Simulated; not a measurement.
## Charge state 0 of O_i (8-fold void) in SiO2 (P3_221)

One charge state (0) of a self-interstitial in SiO2 (P3_221), run in a cell of 72 host atoms with 1 O put in.

Main program and level: unnamed code; plane-wave PAW DFT, PBEsol; relaxation and single points of a defect supercell.

### Step 1. Starting point

The cell holds 73 atoms: 24 Si and 49 O. Its edges and angles: a = 9.896 Å, b = 9.896 Å, c = 10.882 Å, α = 90.0°, β = 90.0°, γ = 120.0°. It derives from SiO2 (space group P3_221). Nearest the centre at fractional (1.000, 0.174, 0.417): O73 at 0.00 Å, O53 at 2.28 Å, O4 at 2.28 Å, O59 at 2.28 Å, O7 at 2.28 Å, O15 at 2.39 Å, O45 at 2.39 Å, Si11 at 2.48 Å.

Coordinates:

```xyz
73
Lattice="9.8965 0.0000 0.0000 -4.9482 8.5706 0.0000 0.0000 0.0000 10.8825" Properties=species:S:1:pos:R:3 pbc="T T T"
Si   -1.1635    2.0152    1.8137
Si    1.3106    2.2701    0.0000
Si    2.3270    0.0000    3.6275
O    -1.0939    3.1405    2.9817
O     0.7926    3.6624    4.7954
O     0.3013    1.7677    1.1679
O     1.3802    1.1448    4.2733
O     2.7754    2.5176    0.6458
O     3.2668    0.6229    2.4595
Si   -1.1635    2.0152    7.2550
Si    1.3106    2.2701    5.4412
Si    2.3270    0.0000    9.0687
O    -1.0939    3.1405    8.4229
O     0.7926    3.6624   10.2367
O     0.3013    1.7677    6.6092
O     1.3802    1.1448    9.7145
O     2.7754    2.5176    6.0870
O     3.2668    0.6229    7.9008
Si   -3.6376    6.3005    1.8137
Si   -1.1635    6.5554    0.0000
Si   -0.1471    4.2853    3.6275
O    -3.5680    7.4258    2.9817
O    -1.6815    7.9477    4.7954
O    -2.1728    6.0530    1.1679
O    -1.0939    5.4301    4.2733
O     0.3013    6.8029    0.6458
O     0.7926    4.9082    2.4595
Si   -3.6376    6.3005    7.2550
Si   -1.1635    6.5554    5.4412
Si   -0.1471    4.2853    9.0687
O    -3.5680    7.4258    8.4229
O    -1.6815    7.9477   10.2367
O    -2.1728    6.0530    6.6092
O    -1.0939    5.4301    9.7145
O     0.3013    6.8029    6.0870
O     0.7926    4.9082    7.9008
Si    3.7848    2.0152    1.8137
Si    6.2589    2.2701    0.0000
Si    7.2752    0.0000    3.6275
O     3.8543    3.1405    2.9817
O     5.7409    3.6624    4.7954
O     5.2495    1.7677    1.1679
O     6.3284    1.1448    4.2733
O     7.7236    2.5176    0.6458
O     8.2150    0.6229    2.4595
Si    3.7848    2.0152    7.2550
Si    6.2589    2.2701    5.4412
Si    7.2752    0.0000    9.0687
O     3.8543    3.1405    8.4229
O     5.7409    3.6624   10.2367
O     5.2495    1.7677    6.6092
O     6.3284    1.1448    9.7145
O     7.7236    2.5176    6.0870
O     8.2150    0.6229    7.9008
Si    1.3106    6.3005    1.8137
Si    3.7848    6.5554    0.0000
Si    4.8011    4.2853    3.6275
O     1.3802    7.4258    2.9817
O     3.2668    7.9477    4.7954
O     2.7754    6.0530    1.1679
O     3.8543    5.4301    4.2733
O     5.2495    6.8029    0.6458
O     5.7409    4.9082    2.4595
Si    1.3106    6.3005    7.2550
Si    3.7848    6.5554    5.4412
Si    4.8011    4.2853    9.0687
O     1.3802    7.4258    8.4229
O     3.2668    7.9477   10.2367
O     2.7754    6.0530    6.6092
O     3.8543    5.4301    9.7145
O     5.2495    6.8029    6.0870
O     5.7409    4.9082    7.9008
O     9.0367    1.4892    4.5344
```

Known beforehand: the electronic dielectric constant, (2.49, 2.49, 2.52), and the static one, (4.63, 4.63, 4.85), from a response run on this crystal (DFPT, PBEsol) at that run's own cell.

The cell's shortest repeat is 9.9 Å.

Spin is on, and the cell's moment is fixed at 2 μB.

### Step 2. Relaxing the atoms, PBEsol

Random displacements of about 0.05 Å break the site symmetry at the start, so that the relaxation can reach a distorted minimum if there is one. Forces are taken at one point at (¼, ¼, ¼). The moment is locked at 2 μB to get this spin state; other moments, where tried, are runs of their own.

File q0_M2.relax/input.yaml:

```yaml
crystal:
  lattice:
    - [4.94823701, 0.0, 0.0]
    - [-2.4741185, 4.28529895, 0.0]
    - [0.0, 0.0, 5.44124108]
  atoms:
    - { symbol: Si, position: [0.0, 0.47026278, 0.33333333] }
    - { symbol: Si, position: [0.52973722, 0.52973722, 0.0] }
    - { symbol: Si, position: [0.47026278, 0.0, 0.66666667] }
    - { symbol: O, position: [0.14535761, 0.73286517, 0.54798097] }
    - { symbol: O, position: [0.58750755, 0.85464239, 0.8813143] }
    - { symbol: O, position: [0.26713483, 0.41249245, 0.21464764] }
    - { symbol: O, position: [0.41249245, 0.26713483, 0.78535236] }
    - { symbol: O, position: [0.85464239, 0.58750755, 0.1186857] }
    - { symbol: O, position: [0.73286517, 0.14535761, 0.45201903] }
  supercell: [2, 2, 2]
  defects:
    - { interstitial: { symbol: O, position: [1.0, 0.173757, 0.416667] } }
basis:
  ecutwfc: 420
  xc_grid: 2
hamiltonian:
  xc: pbesol
  pseudopotentials: { kind: paw, paw: { folder: soft_1 }, xc_functional: pbe }
kpoints:
  mp_grid: { grid: [1, 1, 1], shift: [0.25, 0.25, 0.25] }
magnetization:
  spin_polarized: true
  initial_magnetization: 2
  spin_locking: { lock_magnetization: hard }
scf:
  occupations: { method: fixed }
  max_iter: 80
output:
  forces: true
  charged_corrections: { epsilon: [2.49, 2.49, 2.52], static_epsilon: [4.63, 4.63, 4.85] }
relax:
  f_tol: 0.02
  max_steps: 80
  random_displacement: { amplitude: 0.05, seed: 796 }
checkpoint:
  write: "../q0_M2.relax.run"
  compress: false
  write_wavefunctions: true
  write_every: 100000
```

On the command line:

```console
$ dft run input.yaml --threads 4 --pin off --max-ram 7536MiB --backend cpu --events-out ev --progress --plain --runs-dir out
```

Numbers of over 12 decimals in the logs are rounded to 6 here.

Output:

```text
[... repeated set-up lines and file paths are left out, and long positions are rounded to six places ...]
Engine: dft, aarch64-unknown-linux-gnu
Pseudopotentials: kind: paw
Pseudopotential: Si, paw, valence charge 4, recommended cutoff 420 eV (normal), soft_1/Si.paw
Pseudopotential: O, paw, valence charge 6, recommended cutoff 420 eV (normal), soft_1/O.paw
Functional definition: PBEsol
  exchange = pbesol_x
  correlation = pbesol_c
Crystal: 73 atoms, lattice volume = 923.038 Å³
Basis set: ecut = 420 eV, 18049 PW (Γ), exchange–correlation on 144×144×150 points (8 copies of the dense FFT grid, shifted against one another)
Bands: 269, of which v1, the nominal top of the filled ones, is band 195 counted from 1 (194 counted from 0)
Symmetry: 1 space group operations
k-points: 1
Non-local potential: Si, projectors of the file, l = 0: 2, l = 1: 2, l = 2: 1
Non-local potential: O, projectors of the file, l = 0: 2, l = 1: 2, l = 2: 1
PAW form: soft (Blöchl's): semilocal exchange-correlation on the pseudo side does not see the compensation charge
PAW frozen core: Si, regenerated for the run's functional, and the local potential with it (the file was generated under x = pbe(κ = 0.804, μ = 0.219515), c = pbe(β = 0.066725))
PAW frozen core: O, regenerated for the run's functional, and the local potential with it (the file was generated under x = pbe(κ = 0.804, μ = 0.219515), c = pbe(β = 0.066725))
PAW one-centre angular grid: Si, 110 points (default); XC on 64 Gauss nodes
PAW one-centre angular grid: O, 110 points (default); XC on 64 Gauss nodes
Initial density: superposition of atomic densities (chi_scale 0.1, normalization cell, long waves kept (reshape's long-wave potential 0.19 eV rms))
Starting moments: Σ|m| = 2 μB on 73 of 73 sites
Initial wavefunctions: pseudopotential atomic-orbital guess
Functional: x = pbesol(κ = 0.804, μ = 0.123457), c = pbesol(β = 0.046)
SCF iter   1: F=—  HF=-42505.181421 eV  |F-HF|=—  |Δ(HF+E_count)|=         —  Δρ=6.83e-2 (↑6.20e-2 ↓6.83e-2)  dr2=1.30e2  dr2_m=3.20e0  M=2.000 μB ∫|m|=2.093 μB  β_m=0.30  ethr=3.10e-3  ⟨swp⟩=5.0  Hψ=1750  notcnv=0  defer=138
preconditioner: auto → Resta (q_TF=auto, 2.363 Å⁻¹)  ε∞=2.9  [insulator: Δε(μ)=0.528 eV  Ē_g=17.694 eV  n_scr=212 (ndim 8)  ℏωp=24.1 eV  f_vac=0.007  ε∞_Penn≈2.9]
spin=Collinear: Resta preconditioning applied to the charge; magnetization (m = ρ↑ − ρ↓) channel mixes plain (no charge-response kernel on spin).
SCF iter   2: F=—  HF=-42476.174980 eV  |F-HF|=—  |Δ(HF+E_count)|=    2.90e1  Δρ=3.29e-2 (↑3.08e-2 ↓3.29e-2)  dr2=2.82e1  dr2_m=1.57e0  M=2.000 μB ∫|m|=2.075 μB  β_m=0.42  ethr=3.10e-3  ⟨swp⟩=3.0  Hψ=955  notcnv=0  defer=143
SCF iter   3: F=—  HF=-42470.352065 eV  |F-HF|=—  |Δ(HF+E_count)|=    5.82e0  Δρ=1.40e-2 (↑1.35e-2 ↓1.40e-2)  dr2=2.78e0  dr2_m=3.18e-1  M=2.000 μB ∫|m|=2.074 μB  β_m=0.64  ethr=3.10e-3  ⟨swp⟩=2.0  Hψ=853  notcnv=0  defer=143
SCF iter   4: F=—  HF=-42470.431826 eV  |F-HF|=—  |Δ(HF+E_count)|=   7.98e-2  Δρ=3.74e-3 (↑3.62e-3 ↓3.74e-3)  dr2=3.98e-1  dr2_m=6.19e-3  M=2.000 μB ∫|m|=2.087 μB  β_m=0.55  ethr=7.12e-4  ⟨swp⟩=2.5  Hψ=824  notcnv=0  defer=143
SCF iter   5: F=—  HF=-42470.391853 eV  |F-HF|=—  |Δ(HF+E_count)|=   4.00e-2  Δρ=9.17e-4 (↑7.92e-4 ↓9.17e-4)  dr2=2.58e-2  dr2_m=8.25e-4  M=2.000 μB ∫|m|=2.087 μB  β_m=0.74  ethr=1.02e-4  ⟨swp⟩=3.0  Hψ=855  notcnv=0  defer=144
SCF iter   6: F=—  HF=-42470.422156 eV  |F-HF|=—  |Δ(HF+E_count)|=   3.03e-2  Δρ=4.31e-4 (↑3.77e-4 ↓4.31e-4)  dr2=3.96e-3  dr2_m=1.41e-4  M=2.000 μB ∫|m|=2.086 μB  β_m=0.80  ethr=6.61e-6  ⟨swp⟩=2.5  Hψ=732  notcnv=0  defer=144
SCF iter   7: F=—  HF=-42470.425858 eV  |F-HF|=—  |Δ(HF+E_count)|=   3.70e-3  Δρ=2.36e-4 (↑1.82e-4 ↓2.36e-4)  dr2=1.18e-3  dr2_m=3.62e-5  M=2.000 μB ∫|m|=2.086 μB  β_m=0.68  ethr=1.02e-6  ⟨swp⟩=2.0  Hψ=792  notcnv=0  defer=144
SCF iter   8: F=—  HF=-42470.425904 eV  |F-HF|=—  |Δ(HF+E_count)|=   4.59e-5  Δρ=5.86e-5 (↑4.41e-5 ↓5.86e-5)  dr2=6.78e-5  dr2_m=8.55e-6  M=2.000 μB ∫|m|=2.085 μB  β_m=0.84  ethr=3.03e-7  ⟨swp⟩=2.0  Hψ=758  notcnv=0  defer=144
SCF iter   9: F=—  HF=-42470.426019 eV  |F-HF|=—  |Δ(HF+E_count)|=   1.15e-4  Δρ=2.70e-5 (↑2.70e-5 ↓2.64e-5)  dr2=1.78e-5  dr2_m=1.16e-7  M=2.000 μB ∫|m|=2.085 μB  β_m=0.70  ethr=2.56e-9  ⟨swp⟩=5.0  Hψ=1765  notcnv=0
SCF iter  10: F=-42470.426020 eV  HF=-42470.426019 eV  |F-HF|=1.05e-6  |Δ(HF+E_count)|=   5.88e-8  Δρ=7.76e-6 (↑4.46e-6 ↓7.76e-6)  dr2=7.94e-7  dr2_m=1.04e-7  M=2.000 μB ∫|m|=2.085 μB  ethr=2.56e-9  ⟨swp⟩=4.0  Hψ=1604  notcnv=0
SCF 1 converged in 10 iterations: F = -42470.426020 eV  dr2 = 7.94e-7
  greatest PAW one-centre occupation: 0.897 electrons in one spin orbital (limit 2), on the O atom at site 72 (counted from 0), in its partial waves of l = 0
relax step   1: F+E_penalty+E_count = -42470.42601994 eV  Δ(F+E_penalty+E_count) = +0.000e0 eV  max|allowed force component| = 4.116e0 eV/Å  Δτ_max = 0.0000 Å  (10 SCF iters, dr2 threshold 1.00e-5 eV, accepted)
[... the SCF cycles and remarks between the steps are left out from here to the last step ...]
relax step   2: F+E_penalty+E_count = -42472.43319614 eV  Δ(F+E_penalty+E_count) = -2.007e0 eV  max|allowed force component| = 2.436e0 eV/Å  Δτ_max = 0.1105 Å  (6 SCF iters, dr2 threshold 1.00e-4 eV, accepted)
relax step   3: F+E_penalty+E_count = -42473.73162590 eV  Δ(F+E_penalty+E_count) = -1.298e0 eV  max|allowed force component| = 6.194e-1 eV/Å  Δτ_max = 0.2000 Å  (8 SCF iters, dr2 threshold 1.00e-4 eV, accepted)
relax step   4: F+E_penalty+E_count = -42473.84899108 eV  Δ(F+E_penalty+E_count) = -1.174e-1 eV  max|allowed force component| = 2.960e-1 eV/Å  Δτ_max = 0.1327 Å  (8 SCF iters, dr2 threshold 2.48e-5 eV, accepted)
relax step   5: F+E_penalty+E_count = -42473.89159166 eV  Δ(F+E_penalty+E_count) = -4.260e-2 eV  max|allowed force component| = 2.063e-1 eV/Å  Δτ_max = 0.1369 Å  (8 SCF iters, dr2 threshold 5.66e-6 eV, accepted)
relax step   6: F+E_penalty+E_count = -42473.92208085 eV  Δ(F+E_penalty+E_count) = -3.049e-2 eV  max|allowed force component| = 2.627e-1 eV/Å  Δτ_max = 0.1419 Å  (8 SCF iters, dr2 threshold 9.72e-6 eV, accepted)
relax step   7: F+E_penalty+E_count = -42473.91373539 eV  Δ(F+E_penalty+E_count) = +8.345e-3 eV  max|allowed force component| = 5.126e-1 eV/Å  Δτ_max = 0.2000 Å  (8 SCF iters, dr2 threshold 3.35e-5 eV, rejected (line search))
relax step   8: F+E_penalty+E_count = -42473.94652228 eV  Δ(F+E_penalty+E_count) = -2.444e-2 eV  max|allowed force component| = 2.380e-1 eV/Å  Δτ_max = 0.0975 Å  (10 SCF iters, accepted)
relax step   9: F+E_penalty+E_count = -42473.95196267 eV  Δ(F+E_penalty+E_count) = -5.440e-3 eV  max|allowed force component| = 1.240e-1 eV/Å  Δτ_max = 0.0683 Å  (6 SCF iters, dr2 threshold 4.65e-5 eV, accepted)
relax step  10: F+E_penalty+E_count = -42473.95048555 eV  Δ(F+E_penalty+E_count) = +1.477e-3 eV  max|allowed force component| = 1.137e-1 eV/Å  Δτ_max = 0.0384 Å  (7 SCF iters, dr2 threshold 4.17e-6 eV, rejected (line search))
relax step  11: F+E_penalty+E_count = -42473.95347345 eV  Δ(F+E_penalty+E_count) = -1.511e-3 eV  max|allowed force component| = 6.602e-2 eV/Å  Δτ_max = 0.0183 Å  (9 SCF iters, accepted)
relax step  12: F+E_penalty+E_count = -42473.95416182 eV  Δ(F+E_penalty+E_count) = -6.884e-4 eV  max|allowed force component| = 2.607e-2 eV/Å  Δτ_max = 0.0092 Å  (6 SCF iters, dr2 threshold 1.18e-6 eV, accepted)
relax step  13: F+E_penalty+E_count = -42473.95358677 eV  Δ(F+E_penalty+E_count) = +5.751e-4 eV  max|allowed force component| = 2.543e-2 eV/Å  Δτ_max = 0.0126 Å  (8 SCF iters, rejected (line search))
SCF iter   1: F=—  HF=-42473.956471 eV  |F-HF|=—  |Δ(HF+E_count)|=         —  Δρ=4.22e-4 (↑3.96e-4 ↓4.22e-4)  dr2=3.70e-3  dr2_m=1.23e-4  M=2.000 μB ∫|m|=2.112 μB  β_m=0.30  ethr=9.45e-6  ⟨swp⟩=5.0  Hψ=1069  notcnv=0  defer=144
SCF iter   2: F=—  HF=-42473.955816 eV  |F-HF|=—  |Δ(HF+E_count)|=   6.56e-4  Δρ=3.06e-4 (↑2.91e-4 ↓3.06e-4)  dr2=2.02e-3  dr2_m=6.40e-5  M=2.000 μB ∫|m|=2.111 μB  β_m=0.65  ethr=9.49e-7  ⟨swp⟩=3.0  Hψ=833  notcnv=0  defer=143
SCF iter   3: F=—  HF=-42473.955337 eV  |F-HF|=—  |Δ(HF+E_count)|=   4.79e-4  Δρ=1.29e-4 (↑8.95e-5 ↓1.29e-4)  dr2=3.11e-4  dr2_m=1.07e-5  M=2.000 μB ∫|m|=2.111 μB  β_m=0.52  ethr=5.18e-7  ⟨swp⟩=2.0  Hψ=746  notcnv=0  defer=143
SCF iter   4: F=—  HF=-42473.955276 eV  |F-HF|=—  |Δ(HF+E_count)|=   6.07e-5  Δρ=4.33e-5 (↑4.04e-5 ↓4.33e-5)  dr2=3.03e-5  dr2_m=6.64e-7  M=2.000 μB ∫|m|=2.111 μB  β_m=0.76  ethr=7.96e-8  ⟨swp⟩=2.0  Hψ=744  notcnv=0  defer=138
SCF iter   5: F=—  HF=-42473.954250 eV  |F-HF|=—  |Δ(HF+E_count)|=   1.03e-3  Δρ=4.22e-5 (↑2.44e-5 ↓4.22e-5)  dr2=3.26e-5  dr2_m=1.60e-6  M=2.000 μB ∫|m|=2.111 μB  β_m=0.76  ethr=7.76e-9  ⟨swp⟩=2.0  Hψ=790  notcnv=0  defer=138
SCF iter   6: F=—  HF=-42473.954246 eV  |F-HF|=—  |Δ(HF+E_count)|=   4.57e-6  Δρ=9.41e-6 (↑9.19e-6 ↓9.41e-6)  dr2=2.37e-6  dr2_m=1.48e-8  M=2.000 μB ∫|m|=2.111 μB  β_m=0.73  ethr=7.76e-9  ⟨swp⟩=2.0  Hψ=742  notcnv=0  defer=138
SCF iter   7: F=—  HF=-42473.954245 eV  |F-HF|=—  |Δ(HF+E_count)|=   6.93e-7  Δρ=4.18e-6 (↑2.70e-6 ↓4.18e-6)  dr2=3.42e-7  dr2_m=1.37e-8  M=2.000 μB ∫|m|=2.111 μB  β_m=0.70  ethr=6.09e-10  ⟨swp⟩=2.0  Hψ=765  notcnv=0  defer=138
SCF iter   8: F=-42473.954245 eV  HF=-42473.954245 eV  |F-HF|=8.04e-9  |Δ(HF+E_count)|=   1.15e-8  Δρ=1.47e-6 (↑1.33e-6 ↓1.47e-6)  dr2=5.11e-8  dr2_m=1.01e-9  M=2.000 μB ∫|m|=2.111 μB  ethr=2.56e-11  ⟨swp⟩=4.5  Hψ=1605  notcnv=0
SCF 14 converged in 8 iterations: F = -42473.954245 eV  dr2 = 5.11e-8
relax step  14: F+E_penalty+E_count = -42473.95424485 eV  Δ(F+E_penalty+E_count) = -8.303e-5 eV  max|allowed force component| = 1.131e-2 eV/Å  Δτ_max = 0.0042 Å  (8 SCF iters, accepted)
NSCF: frozen V_eff on 1 k-points
the band table was solved once a step of the walk had ended and its energy, with any forces and stress, was formed, with the checks that follow a solve (2924 applications of the Hamiltonian). They found nothing against the state; [...]
SCF converged after 8 iterations
Stability checked in part: among states of this total moment the steps that led to this state did not find it unstable. No probe was made; neither looks for a lower state of another moment (fixed_total_moment; see scf.lower_state_search)
Magnetization: 2.0000 μB (196.0000 up, 194.0000 down)
Absolute magnetization: 2.1117 μB (∫|ρ↑−ρ↓|, with the PAW one-centre terms)
Spin contamination: 0.0058 ħ² per cell (⟨S²⟩ above its minimum at these occupations)
Per-site moments (μB) at R_I (Å): [(-0.00012415, 0.666441), (-1.9401474172514935e-5, 0.667389), (-9.421509884383269e-6, 0.664974), [... 70 left out ...]
Free energy (F): -42473.954245 eV
Harris-Foulkes:  -42473.954245 eV  (|F-HF|=8.04e-9)
Internal energy: -42473.954245 eV  (E = F + TS)
E sigma→0 (E₀):  -42473.954245 eV
Fermi energy:    2.598303 (↑ 2.494139, ↓ 2.598303) eV
--- Per-component energies (eV) ---
  E_band       = -1723.003287
  E_kinetic    = 9455.799409
  E_local      = -23770.979899  (includes V_loc(G=0)·N_el)
  E_nonlocal   = 3113.514278
  E_hartree    = 8663.629407
  E_xc         = -4828.493031
  E_vxc        = -5621.514308  (∫ρ·V_xc dr)
  E_paw        = -19690.266314  (= ΣΔE_a)
  E_vpaw       = -2227.122539  (= ΣTr[D̂ρ^β])
  E_aug_tail   = 0.040721  (compensation charges beyond the density's cutoff)
  E_ewald      = -15419.685380
  E_core_change = 2.486565  (= ΣΔE_core)
  E_smearing   = -0.000000  (= −TS)
  E_closure    = -0.000000  (closes the sum)
  Σ components = -42473.954245   (vs F -42473.954245, Δ=0.00e0)
--- Forces (eV/Å), atoms counted from 1 ---
  atom   1  Si    -0.00285822    -0.00681715     0.00214715
  atom   2  Si    -0.00054210    -0.00098815     0.00075664
  [... 1 atom left out ...]
  atom   4  O      0.00168508     0.00311814     0.00259512
  atom   5  O     -0.00007275     0.00039740    -0.00005463
  [... 1 atom left out ...]
  atom   7  O     -0.00070082    -0.00097164    -0.00106834
  [... 3 atoms left out ...]
  atom  11  Si    -0.00114653     0.00067853    -0.00106639
  [... 3 atoms left out ...]
  atom  15  O     -0.00205402     0.00004930     0.00276233
  [... 23 atoms left out ...]
  atom  39  Si     0.01130756    -0.00475790    -0.00354712
  [... 5 atoms left out ...]
  atom  45  O      0.00121434     0.00235299     0.00411009
  [... 7 atoms left out ...]
  atom  53  O     -0.00025079     0.00175389    -0.00067219
  [... 5 atoms left out ...]
  atom  59  O      0.00026849     0.00188210    -0.00049416
  [... 13 atoms left out ...]
  atom  73  O      0.00356474    -0.00041095    -0.00250871
  max |Σ_I F_I| component: 1.93e-5 eV/Å
--- Band table (eV) ---
  k-point 0 ↑: bands = ["-16.9604", "-16.6890", "-16.6216", "-16.5898", [... 261 left out ...] "14.1283", "14.1831", "14.2179", "14.2434"]
  k-point 0 ↓: bands = ["-16.7785", "-16.6194", "-16.6028", "-16.5552", [... 261 left out ...] "14.1351", "14.1950", "14.2268", "14.2547"]
--- Relaxed structure (14 steps of the walk, 11 accepted, 0 SCFs on fresh bases) ---
  F+E_penalty+E_count = -42473.95424485 eV   max|allowed force component| = 1.131e-2 eV/Å
  atoms:
    - { symbol: Si, position: [0.003931, 0.239255, 0.158240] }
    - { symbol: Si, position: [0.268228, 0.262465, 0.000285] }
    [... 1 atom left out ...]
    - { symbol: O, position: [0.077156, 0.375945, 0.261947] }
    - { symbol: O, position: [0.289587, 0.424303, 0.436090] }
    [... 1 atom left out ...]
    - { symbol: O, position: [0.219681, 0.134733, 0.394234] }
    [... 3 atoms left out ...]
    - { symbol: Si, position: [0.266058, 0.266163, 0.499379] }
    [... 3 atoms left out ...]
    - { symbol: O, position: [0.136790, 0.209275, 0.608805] }
    [... 23 atoms left out ...]
    - { symbol: Si, position: [0.749623, 0.019288, 0.339526] }
    [... 5 atoms left out ...]
    - { symbol: O, position: [0.860288, 0.076270, 0.212366] }
    [... 7 atoms left out ...]
    - { symbol: O, position: [0.925364, 0.294234, 0.561716] }
    [... 5 atoms left out ...]
    - { symbol: O, position: [0.770696, 0.910451, 0.445463] }
    [... 13 atoms left out ...]
    - { symbol: O, position: [-0.049508, 0.144497, 0.403039] }
```

Run time: 5.4 min. Hardware: 4 threads of Arm Neoverse V2, shared host; peak memory 2.7 GiB; 21 min of CPU time.

Step by step:

| step | energy less that of the first step (eV) | largest force component (eV/Å) |
| --- | --- | --- |
| 1 | 0.0000 | 4.1162 |
| 2 | -2.0072 | 2.4361 |
| 3 | -3.3056 | 0.6194 |
| 4 | -3.4230 | 0.2960 |
| 5 | -3.4656 | 0.2063 |
| 6 | -3.4961 | 0.2627 |
| 7 | -3.4877 | 0.5126 |
| 8 | -3.5205 | 0.2380 |
| 9 | -3.5259 | 0.1240 |
| 10 | -3.5245 | 0.1137 |
| 11 | -3.5275 | 0.0660 |
| 12 | -3.5281 | 0.0261 |
| 13 | -3.5276 | 0.0254 |
| 14 | -3.5282 | 0.0113 |

Relaxation steps 7, 10, 13 were tried and not accepted.

The atoms that moved most (Å, from the sites as typed, ahead of the random displacement, the mean shift of all atoms taken out):

| atom | dx | dy | dz | length |
| --- | --- | --- | --- | --- |
| O73 | -0.349 | -0.254 | -0.148 | 0.456 |
| O59 | -0.149 | -0.148 | 0.053 | 0.216 |
| Si39 | 0.044 | 0.162 | 0.068 | 0.181 |
| O45 | -0.083 | 0.028 | -0.148 | 0.172 |
| O43 | -0.160 | 0.008 | 0.046 | 0.167 |
| O4 | -0.007 | 0.079 | -0.130 | 0.152 |
| O58 | 0.041 | 0.139 | 0.006 | 0.145 |
| O44 | 0.051 | 0.015 | -0.125 | 0.135 |

The largest force component ends at 0.0113 eV/Å, within the tolerance of 0.02 eV/Å. The energy fell by 3.53 eV, counted from the randomly displaced start.

Neighbours of O73 at the end:

| atom | distance (Å) |
| --- | --- |
| Si39 | 1.871 |
| O59 | 2.150 |
| O45 | 2.226 |
| O53 | 2.368 |
| O4 | 2.511 |
| O43 | 2.521 |
| O7 | 2.715 |
| O15 | 2.764 |
| Si1 | 2.786 |

Among the atoms that came to bonding distance: Si39–O73 1.87 Å (from 2.48).

(Continued in part 2 of 2.)

[Logs are printed without paths, hosts, clocks, repeated set-up lines and the standing remarks that a program may print on its own settings, such as how far it seeks lower states.]

[Hosts, paths, dates, database ids (printed as entryN), source tags and the programs' standing remarks are cut or masked in the printed files.]

[A defect's name tells the site on which it was built; relaxed atoms can leave that site.]

[For some hosts the program warned that the k-mesh of the response run may be too coarse for force constants and the static dielectric constant; such warnings are not shown here.]
